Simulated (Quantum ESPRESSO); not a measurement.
# Angle-resolved view of trilayer P

Wanted: the bands by layer, the work function or ionisation potential, and valence spectra of trilayer P.

Calculated with Quantum ESPRESSO 7.5; DFT, PBEsol, plane waves, ultrasoft GBRV pseudopotentials, scalar-relativistic.

This is a report of a sequence of runs, with most program output left out.

## (1) The starting structure

The cell holds 12 atoms: 12 P. Its edges and angles: a = 4.379 Å, b = 3.316 Å, c = 27.615 Å, α = 90.0°, β = 90.0°, γ = 90.0°. It derives from P. How the cell was made: sheets cut from a layered crystal; 3 sheets. Regions: L1, 2 atoms (2 P); L2, 2 atoms (2 P); L3, 2 atoms (2 P); mid, 2 atoms (2 P); rest, 4 atoms (4 P). Vacuum lies along c.

## (2) Relaxing the atoms

Levels and vacuum steps follow bond lengths, so the atoms are relaxed first. A dispersion term is on, which sets the spacing of the sheets.

relax.in reads:

```
&control
  calculation = 'relax'
  prefix = 'pes'
  outdir = './tmp'
  pseudo_dir = './pp'
  tprnfor = .true.
  nstep = 45
  forc_conv_thr = 0.00117
/
&system
  ibrav = 0
  nat = 12
  ntyp = 1
  ecutwfc = 40.0
  ecutrho = 200.0
  occupations = 'smearing'
  nbnd = 41
  smearing = 'fd'
  degauss = 0.00147
  vdw_corr = 'dft-d3'
  dftd3_version = 4
/
&electrons
  conv_thr = 7.2e-08
  mixing_beta = 0.3
  electron_maxstep = 120
  mixing_mode = 'local-TF'
/
&ions
/
ATOMIC_SPECIES
P 30.9738 p_pbesol_v1.5.uspp.F.UPF
CELL_PARAMETERS angstrom
 4.379300000 0.000000000 0.000000000
 0.000000000 3.316400000 0.000000000
 0.000000000 0.000000000 27.614768160
ATOMIC_POSITIONS crystal
P 0.419320000 0.000000000 0.728406194
P 0.080680000 0.500000000 0.728406194
P 0.919320000 0.500000000 0.651245735
P 0.580680000 0.000000000 0.651245735
P 0.419320000 0.500000000 0.538580229
P 0.080680000 0.000000000 0.538580229
P 0.919320000 0.000000000 0.461419771
P 0.580680000 0.500000000 0.461419771
P 0.419320000 0.000000000 0.348754265
P 0.080680000 0.500000000 0.348754265
P 0.919320000 0.500000000 0.271593806
P 0.580680000 0.000000000 0.271593806
K_POINTS automatic
6 6 1 0 0 0
```

On the command line:

```
> OMP_NUM_THREADS=1 mpirun -n 4 pw.x -nk 4 -in relax.in > relax.out
```

The job ended after 6.3 min (4 MPI ranks of AMD EPYC 9R45, shared host).

Step by step:

```
step  energy less that of the first step (eV)  largest force (eV/Å)
   1                                   0.0000                0.0901
   2                                  -0.0016                0.0724
   3                                  -0.0032                0.0721
   4                                  -0.0050                0.0736
   5                                  -0.0073                0.0774
   6                                  -0.0101                0.0830
   7                                  -0.0136                0.1193
   8                                  -0.0183                0.1789
   9                                  -0.0246                0.2470
  10                                  -0.0336                0.3220
  11                                  -0.0466                0.3986
  12                                  -0.0644                0.4495
  13                                  -0.0834                0.3881
  14                                  -0.1037                0.1481
  15                                  -0.1073                0.0256
  16                                  -0.1074                0.0125
```

The atoms that moved most (Å):

```
atom      dx     dy      dz  length
 P11  -0.001  0.000   0.309   0.309
 P12   0.001  0.000   0.309   0.309
  P1  -0.001  0.000  -0.309   0.309
  P2   0.001  0.000  -0.309   0.309
  P3   0.003  0.000  -0.304   0.304
  P4  -0.003  0.000  -0.304   0.304
  P9   0.003  0.000   0.304   0.304
 P10  -0.003  0.000   0.304   0.304
```

This step gave:

| Property | Result |
| --- | --- |
| free energy | -2529.8647 eV |
| Fermi energy | 2.316 eV |

The relaxation ends 9.0 meV an atom lower, with a largest force of 0.012 eV/Å.

## (3) Self-consistent run

The self-consistent run comes first.

scf.in reads:

```
&control
  calculation = 'scf'
  prefix = 'pes'
  outdir = './tmp'
  pseudo_dir = './pp'
  tprnfor = .true.
/
&system
  ibrav = 0
  nat = 12
  ntyp = 1
  ecutwfc = 40.0
  ecutrho = 200.0
  occupations = 'smearing'
  nbnd = 43
  smearing = 'fd'
  degauss = 0.00147
/
&electrons
  conv_thr = 7.2e-08
  mixing_beta = 0.3
  electron_maxstep = 120
  mixing_mode = 'local-TF'
/
ATOMIC_SPECIES
P 30.9738 p_pbesol_v1.5.uspp.F.UPF
CELL_PARAMETERS angstrom
 4.379300180 0.000000000 0.000000000
 0.000000000 3.316400230 0.000000000
 0.000000000 0.000000000 27.614767740
ATOMIC_POSITIONS crystal
P 0.419008630 0.000000000 0.717199360
P 0.080991370 0.500000000 0.717199360
P 0.920115640 0.500000000 0.640220850
P 0.579884360 0.000000000 0.640220850
P 0.420475570 0.500000000 0.538575750
P 0.079524430 0.000000000 0.538575750
P 0.920475570 0.000000000 0.461424250
P 0.579524430 0.500000000 0.461424250
P 0.420115640 0.000000000 0.359779150
P 0.079884360 0.500000000 0.359779150
P 0.919008630 0.500000000 0.282800640
P 0.580991370 0.000000000 0.282800640
K_POINTS automatic
6 8 1 0 0 0
```

On the command line:

```
> OMP_NUM_THREADS=1 mpirun -n 4 pw.x -nk 4 -in scf.in > scf.out
```

The job ended after 40 s (4 MPI ranks).

Numbers from this step:

- free energy: -2526.8535 eV
- Fermi energy: 2.429 eV

## (4) Planar potential and vacuum level

pp.x writes the bare plus Hartree potential and average.x takes its planar mean, whose flat part in the vacuum is the vacuum level.

pp.in reads:

```
&inputpp
  prefix = 'pes'
  outdir = './tmp'
  filplot = 'v.dat'
  plot_num = 11
/
```

average.in reads:

```
1
v.dat
1.0
400
3
3.779
```

On the command line:

```
> OMP_NUM_THREADS=1 pp.x -in pp.in > pp.out
> OMP_NUM_THREADS=1 average.x < average.in > average.out
```

It took 3 s on 1 MPI rank.

Numbers from this step:

* work function, upper face: 4.436 eV
* work function, lower face: 4.436 eV

The planar mean, electrostatic potential oscillates, so the rows of the table below give means over windows of 2.45 Å about each position, cut where the curve ends. Its maxima inside the range that stand out by 2 % of the span (Å: eV): 8.9: -0.897, 11.3: 2.60, 13.8: -0.879, 16.3: 2.60, 18.7: -0.897. Its minima: 7.8: -18.2, 9.9: -18.3, 12.8: -18.3, 14.8: -18.3, 17.7: -18.3, 19.8: -18.2.

From the Fermi level. Planar mean, electrostatic potential against z; means over each step:

```
z (Å)  planar mean, electrostatic potential (eV)
 1.23                                       4.44
 3.68                                       4.43
 6.12                                       2.40
 8.58                                      -9.42
11.03                                      -4.33
13.47                                      -9.32
15.93                                      -4.48
18.38                                      -9.19
20.83                                      -3.05
23.28                                       4.43
25.73                                       4.44
```

## (5) Projected DOS and spectra

projwfc.x splits the states by atom and shell, which the spectra need, since each shell has its own cross section.

projwfc.in reads:

```
&projwfc
  prefix = 'pes'
  outdir = './tmp'
  filpdos = 'pes'
  ngauss = 0
  degauss = 0.00882
  DeltaE = 0.05
  Emin = -27.57
  Emax = 14.43
/
```

On the command line:

```
> OMP_NUM_THREADS=1 mpirun -n 4 projwfc.x -in projwfc.in > projwfc.out
```

The job ended after 1.8 s (4 MPI ranks).

This step gave:

```yaml
zero_of_energy: Fermi level
share_of_occupied_states_in_no_projected_shell: 0.0157 of the occupied states in the window
dos_at_the_fermi_level: 1.247 states/eV/cell
```

The DOS has structure finer than the step of the table below, so its rows give means over 0.5 eV, whole bins alone (the curve runs from -16.3 to 2.18 eV). Peaks (eV: height): total -9.82: 7.25, -5.72: 9.76, -4.82: 6.62, -3.52: 9.73, -2.72: 8.59, -1.92: 8.13, -1.52: 6.50; P 3p -6.52: 5.41, -5.72: 8.41, -4.82: 5.49, -3.52: 8.59, -2.72: 7.45, -1.92: 6.70, -1.52: 5.39; P 3s -15.02: 2.41, -14.42: 2.61, -13.72: 3.20, -13.12: 4.46, -12.52: 3.61, -10.42: 3.51, -9.82: 4.35.

DOS against E, zero at the Fermi level; means over each step; values in states/eV/cell:

```csv
E (eV),total,P 3p,P 3s
-16.0,0.533,0.0684,0.463
-15.5,2.07,0.404,1.66
-15.0,2.58,0.644,1.93
-14.5,2.65,0.720,1.92
-14.0,2.96,0.844,2.11
-13.5,3.00,0.796,2.19
-13.0,4.95,1.35,3.57
-12.5,3.52,0.882,2.62
-12.0,1.37,0.396,0.963
-11.5,0.977,0.336,0.636
-11.0,0.947,0.355,0.585
-10.5,3.84,1.52,2.28
-10.0,5.37,2.12,3.21
-9.5,3.26,1.30,1.93
-9.0,2.66,1.14,1.49
-8.5,2.12,0.967,1.13
-8.0,1.32,0.652,0.652
-7.5,1.38,0.777,0.585
-7.0,3.03,2.38,0.615
-6.5,4.72,4.22,0.431
-6.0,5.99,5.42,0.480
-5.5,7.33,6.17,1.04
-5.0,5.10,4.26,0.745
-4.5,5.34,4.45,0.787
-4.0,7.36,6.41,0.791
-3.5,7.50,6.64,0.694
-3.0,4.87,4.21,0.516
-2.5,6.77,5.69,0.866
-2.0,6.95,5.76,1.01
-1.5,6.02,4.99,0.864
-1.0,2.33,1.94,0.313
-0.5,0.952,0.801,0.120
0.0,0.928,0.755,0.105
0.5,3.73,2.68,0.561
1.0,6.29,4.45,0.944
1.5,6.79,4.95,0.901
```

This run's widths, added to any smearing of the DOS itself: Gaussian 0.2 eV, Lorentzian 0.2 eV plus 0.08 an eV of depth. Intensity against binding energy, zero at the Fermi level; values in % of the maximum within 13 eV:

| binding energy (eV) | 21.2 eV | 100 eV | 250 eV | 1486.7 eV | 5950 eV |
| --- | --- | --- | --- | --- | --- |
| -1 | 2.45 | 2.75 | 2.84 | 2.61 | 1.96 |
| 0 | 8.96 | 9.06 | 9.39 | 7.71 | 5.19 |
| 1 | 39.4 | 40.2 | 41.0 | 33.0 | 22.1 |
| 2 | 90.5 | 95.3 | 94.9 | 75.6 | 50.7 |
| 3 | 78.2 | 78.8 | 78.9 | 58.6 | 36.3 |
| 4 | 94.8 | 95.6 | 95.9 | 71.7 | 44.7 |
| 5 | 74.2 | 77.1 | 78.1 | 63.5 | 43.0 |
| 6 | 76.4 | 76.6 | 77.7 | 59.3 | 37.5 |
| 7 | 40.6 | 45.2 | 47.4 | 45.9 | 35.6 |
| 8 | 20.4 | 30.1 | 33.0 | 44.6 | 41.3 |
| 9 | 23.6 | 40.9 | 46.0 | 70.1 | 68.1 |
| 10 | 29.0 | 54.7 | 62.4 | 99.7 | 98.4 |
| 11 | 12.6 | 31.8 | 36.5 | 59.7 | 59.4 |
| 12 | - | 32.9 | 38.3 | 66.4 | 67.2 |
| 13 | - | 47.2 | 55.2 | 98.0 | 99.9 |
| 14 | - | 39.9 | 46.7 | 83.2 | 84.9 |
| 15 | - | 29.9 | 35.2 | 63.7 | 65.3 |
| 16 | - | 15.5 | 18.4 | 33.7 | 34.7 |

Maxima picked by a test of local sharpness, so broad peaks and shoulders can be missing; peaks within 0.45 eV of a curve's cut are left out. Valence peaks, by row:

| photon energy (eV) | binding energy (eV) | height (% of the maximum within 13 eV) | main shell | its share (%) |
| --- | --- | --- | --- | --- |
| 21.2 | 9.9 | 29.28 | P 3p | 77.52 |
| 21.2 | 5.65 | 85.13 | P 3p | 96.85 |
| 21.2 | 3.7 | 100 | P 3p | 97.47 |
| 21.2 | 2.65 | 89.29 | P 3p | 97.11 |
| 21.2 | 2.05 | 90.75 | P 3p | 96.59 |
| 100 | 13 | 47.28 | P 3s | 73.82 |
| 100 | 9.95 | 54.97 | P 3s | 61.75 |
| 100 | 5.65 | 86.75 | P 3p | 84.72 |
| 100 | 3.7 | 100 | P 3p | 87.69 |
| 100 | 2.05 | 95.57 | P 3p | 84.21 |
| 250 | 13 | 55.24 | P 3s | 78.18 |
| 250 | 9.95 | 62.62 | P 3s | 67.24 |
| 250 | 5.65 | 88 | P 3p | 81.36 |
| 250 | 3.7 | 100 | P 3p | 84.75 |
| 250 | 2 | 95.14 | P 3p | 80.39 |
| 1487 | 13 | 98.09 | P 3s | 94.11 |
| 1487 | 9.95 | 100 | P 3s | 90.15 |
| 1487 | 5.6 | 69.74 | P 3s | 50.98 |
| 1487 | 3.75 | 73.1 | P 3p | 55.02 |
| 1487 | 1.95 | 75.77 | P 3s | 52.68 |
| 5950 | 13 | 100 | P 3s | 98.65 |
| 5950 | 9.95 | 98.67 | P 3s | 97.67 |
| 5950 | 7.3 | 37.31 | P 3s | 92.29 |
| 5950 | 5.55 | 46.18 | P 3s | 82.86 |
| 5950 | 3.95 | 44.71 | P 3s | 79.81 |
| 5950 | 1.95 | 51 | P 3s | 83.62 |

Shapes are the site's partial DOS without matrix elements, which overweights lines from ligand s bands. Table of intensity by emission energy less the core level's binding energy, zero at the Fermi level; read off at these points; values in % of the unpolarised maximum:

```csv
emission energy less the core level's binding energy (eV),P K-beta,"P K-beta, E along x","P K-beta, E along y","P K-beta, E along z","P L2,3"
-16.00,5.01,5.15,4.82,5.05,32.8
-15.50,7.28,7.60,7.13,7.12,51.5
-15.00,9.47,10.1,9.67,8.64,64.7
-14.50,11.5,12.4,12.3,9.72,74.3
-14.00,13.2,14.2,14.7,10.8,84.4
-13.50,14.6,15.3,16.9,11.7,94.1
-13.00,15.3,14.8,18.9,12.3,99.9
-12.50,14.6,13.1,19.0,11.7,87.8
-12.00,13.4,11.5,18.1,10.7,65.3
-11.50,13.7,11.4,18.7,10.9,52.8
-11.00,16.4,14.0,22.0,13.1,56.8
-10.50,21.5,19.6,26.7,18.2,80.8
-10.00,25.2,25.4,27.0,23.3,97.8
-9.50,25.0,26.6,24.1,24.1,84.7
-9.00,23.6,25.0,22.9,22.9,66.1
-8.50,23.1,24.3,22.0,23.1,52.3
-8.00,24.6,25.5,22.6,25.6,38.4
-7.50,31.9,31.7,30.3,33.5,33.1
-7.00,46.1,45.0,48.8,44.5,30.7
-6.50,63.8,62.8,73.3,55.2,26.2
-6.00,79.6,78.8,89.6,70.5,29.8
-5.50,85.3,85.6,91.6,78.8,37.7
-5.00,82.9,85.2,86.5,77.0,36.0
-4.50,87.8,93.0,89.0,81.3,36.3
-4.00,98.0,108,96.6,89.6,35.7
-3.72,99.9,111,94.0,94.6,34.4
-3.50,97.3,108,88.6,95.3,31.5
-3.00,90.3,97.4,75.4,98.2,28.6
-2.50,92.6,94.0,64.1,120,37.7
-2.00,90.0,88.2,44.2,137,43.1
-1.92,88.7,87.5,41.1,138,43.2
-1.50,76.5,78.6,28.9,122,37.9
-1.00,48.7,51.3,16.8,78.0,18.9
-0.50,25.9,26.4,9.20,41.5,7.86
0.00,13.5,12.8,6.53,19.9,3.21
0.50,7.51,7.38,4.33,10.3,1.53
1.00,4.99,5.06,3.18,6.60,1.19
```

Sums over each group's atoms; left-over states aren't shared out by site. Site centres, by row:

| group | element | shell | occupied states | centre of occupied part (eV) | centre up to the window's top (eV) |
| --- | --- | --- | --- | --- | --- |
| layer 1 | P | 3s | 3.257 | -10.11 | -9.194 |
| layer 1 | P | 3p | 6.568 | -5.19 | -3.909 |
| layer 2 | P | 3s | 3.277 | -10.1 | -9.156 |
| layer 2 | P | 3p | 6.574 | -5.371 | -4.016 |
| layer 3 | P | 3s | 3.275 | -10.12 | -9.195 |
| layer 3 | P | 3p | 6.568 | -5.378 | -4.018 |
| middle | P | 3s | 3.275 | -10.12 | -9.195 |
| middle | P | 3p | 6.568 | -5.378 | -4.018 |
| other layers | P | 3s | 6.535 | -10.1 | -9.175 |
| other layers | P | 3p | 13.14 | -5.28 | -3.963 |

Shapes are the site's partial DOS without matrix elements, which overweights lines from ligand s bands. Emission peaks, by row:

| line | energy (eV) | height (%) |
| --- | --- | --- |
| P K-beta | -13 | 15.33 |
| P K-beta | -9.8 | 25.57 |
| P K-beta | -5.55 | 85.47 |
| P K-beta | -3.75 | 100 |
| P K-beta | -2.45 | 92.63 |
| P K-beta, E along x | -13.4 | 15.3 |
| P K-beta, E along x | -9.65 | 26.85 |
| P K-beta, E along x | -5.5 | 85.63 |
| P K-beta, E along x | -3.75 | 111.2 |
| P K-beta, E along y | -12.75 | 19.24 |
| P K-beta, E along y | -10.25 | 27.66 |
| P K-beta, E along y | -5.7 | 92.59 |
| P K-beta, E along y | -4 | 96.74 |
| P K-beta, E along z | -9.65 | 24.37 |
| P K-beta, E along z | -5.5 | 78.84 |
| P K-beta, E along z | -3.55 | 95.47 |
| P K-beta, E along z | -1.95 | 137.7 |
| P L2,3 | -13 | 100 |
| P L2,3 | -9.95 | 98.04 |
| P L2,3 | -5.5 | 37.76 |
| P L2,3 | -1.95 | 43.25 |

The broadened DOS, unweighted empty DOS by E, zero at the Fermi level; read off at these points:

```
E (eV)  broadened DOS, unweighted empty DOS (states/eV/cell)
 -0.97                                                     0
 -0.87                                                3.8e-5
 -0.77                                                2.4e-4
 -0.57                                               0.00539
 -0.47                                                0.0190
 -0.37                                                0.0555
 -0.27                                                 0.136
 -0.17                                                 0.286
  0.03                                                 0.857
  0.13                                                  1.29
  0.23                                                  1.84
  0.33                                                  2.48
  0.43                                                  3.19
  0.53                                                  3.90
  0.73                                                  5.16
  0.83                                                  5.63
  0.93                                                  5.97
  1.03                                                  6.21
  1.13                                                  6.36
  1.33                                                  6.54
  1.43                                                  6.70
  1.53                                                  7.04
```

The spectra weight each projected shell by its atomic cross section (Dirac–Hartree–Slater) and angular factor, for linear light with the analyser at 30° from the polarisation. Broadening, on top of any smearing of the DOS itself: a Gaussian of 0.2 eV and a Lorentzian of 0.2 eV plus 0.08 times the binding energy (full widths), Fermi edge at 300 K. Each atom is damped by exp[−depth/(λ cos θ)], θ = 45° from the normal, λ from the universal curve. Curves are cut 10 eV under the photon energy, above any shell that the free atom's threshold puts out of reach, or at the lower edge of the window: 11.2 eV at 21.2 eV, 16.3 eV at 100 eV, 16.3 eV at 250 eV, 16.3 eV at 1486.7 eV and 16.3 eV at 5950 eV. Dipole terms alone, which is rough above 3 keV; no background, satellites or final-state effects.

Share of each shell in the spectrum's area (%), by photon energy:

```csv
shell,21.2 eV,100 eV,250 eV,1486.7 eV,5950 eV
P 3s,5.7,34.7,40.4,75.2,93.3
P 3p,94.3,65.3,59.6,24.8,6.7
```

Cross sections used, in Mb an electron:

```
shell  21.2 eV  100 eV  250 eV  1486.7 eV  5950 eV
 P 3s    0.075   0.097   0.023     7.5e-4   2.4e-5
 P 3p     0.40    0.10   0.019     1.6e-4   1.5e-6
```

The DOS rests on a finite mesh, so a small value at the Fermi level is uncertain. At the Fermi level the DOS is 1.25 states/eV a cell, and on the broadened curves P 3p holds 83 % of the total there.

(Part 1 of 2 ends here.)

[Logs are printed without paths, hosts, clocks, repeated set-up lines and the standing remarks that a program may print on its own settings, such as how far it seeks lower states.]

[Hosts, paths, dates, database ids (printed as entryN), source tags and the programs' standing remarks are cut or masked in the printed files.]

[Maps of the electrostatic potential energy from the unnamed code leave out the sawtooth potential of an applied field or a dipole correction, so their vacuum need not be flat; work functions include it.]
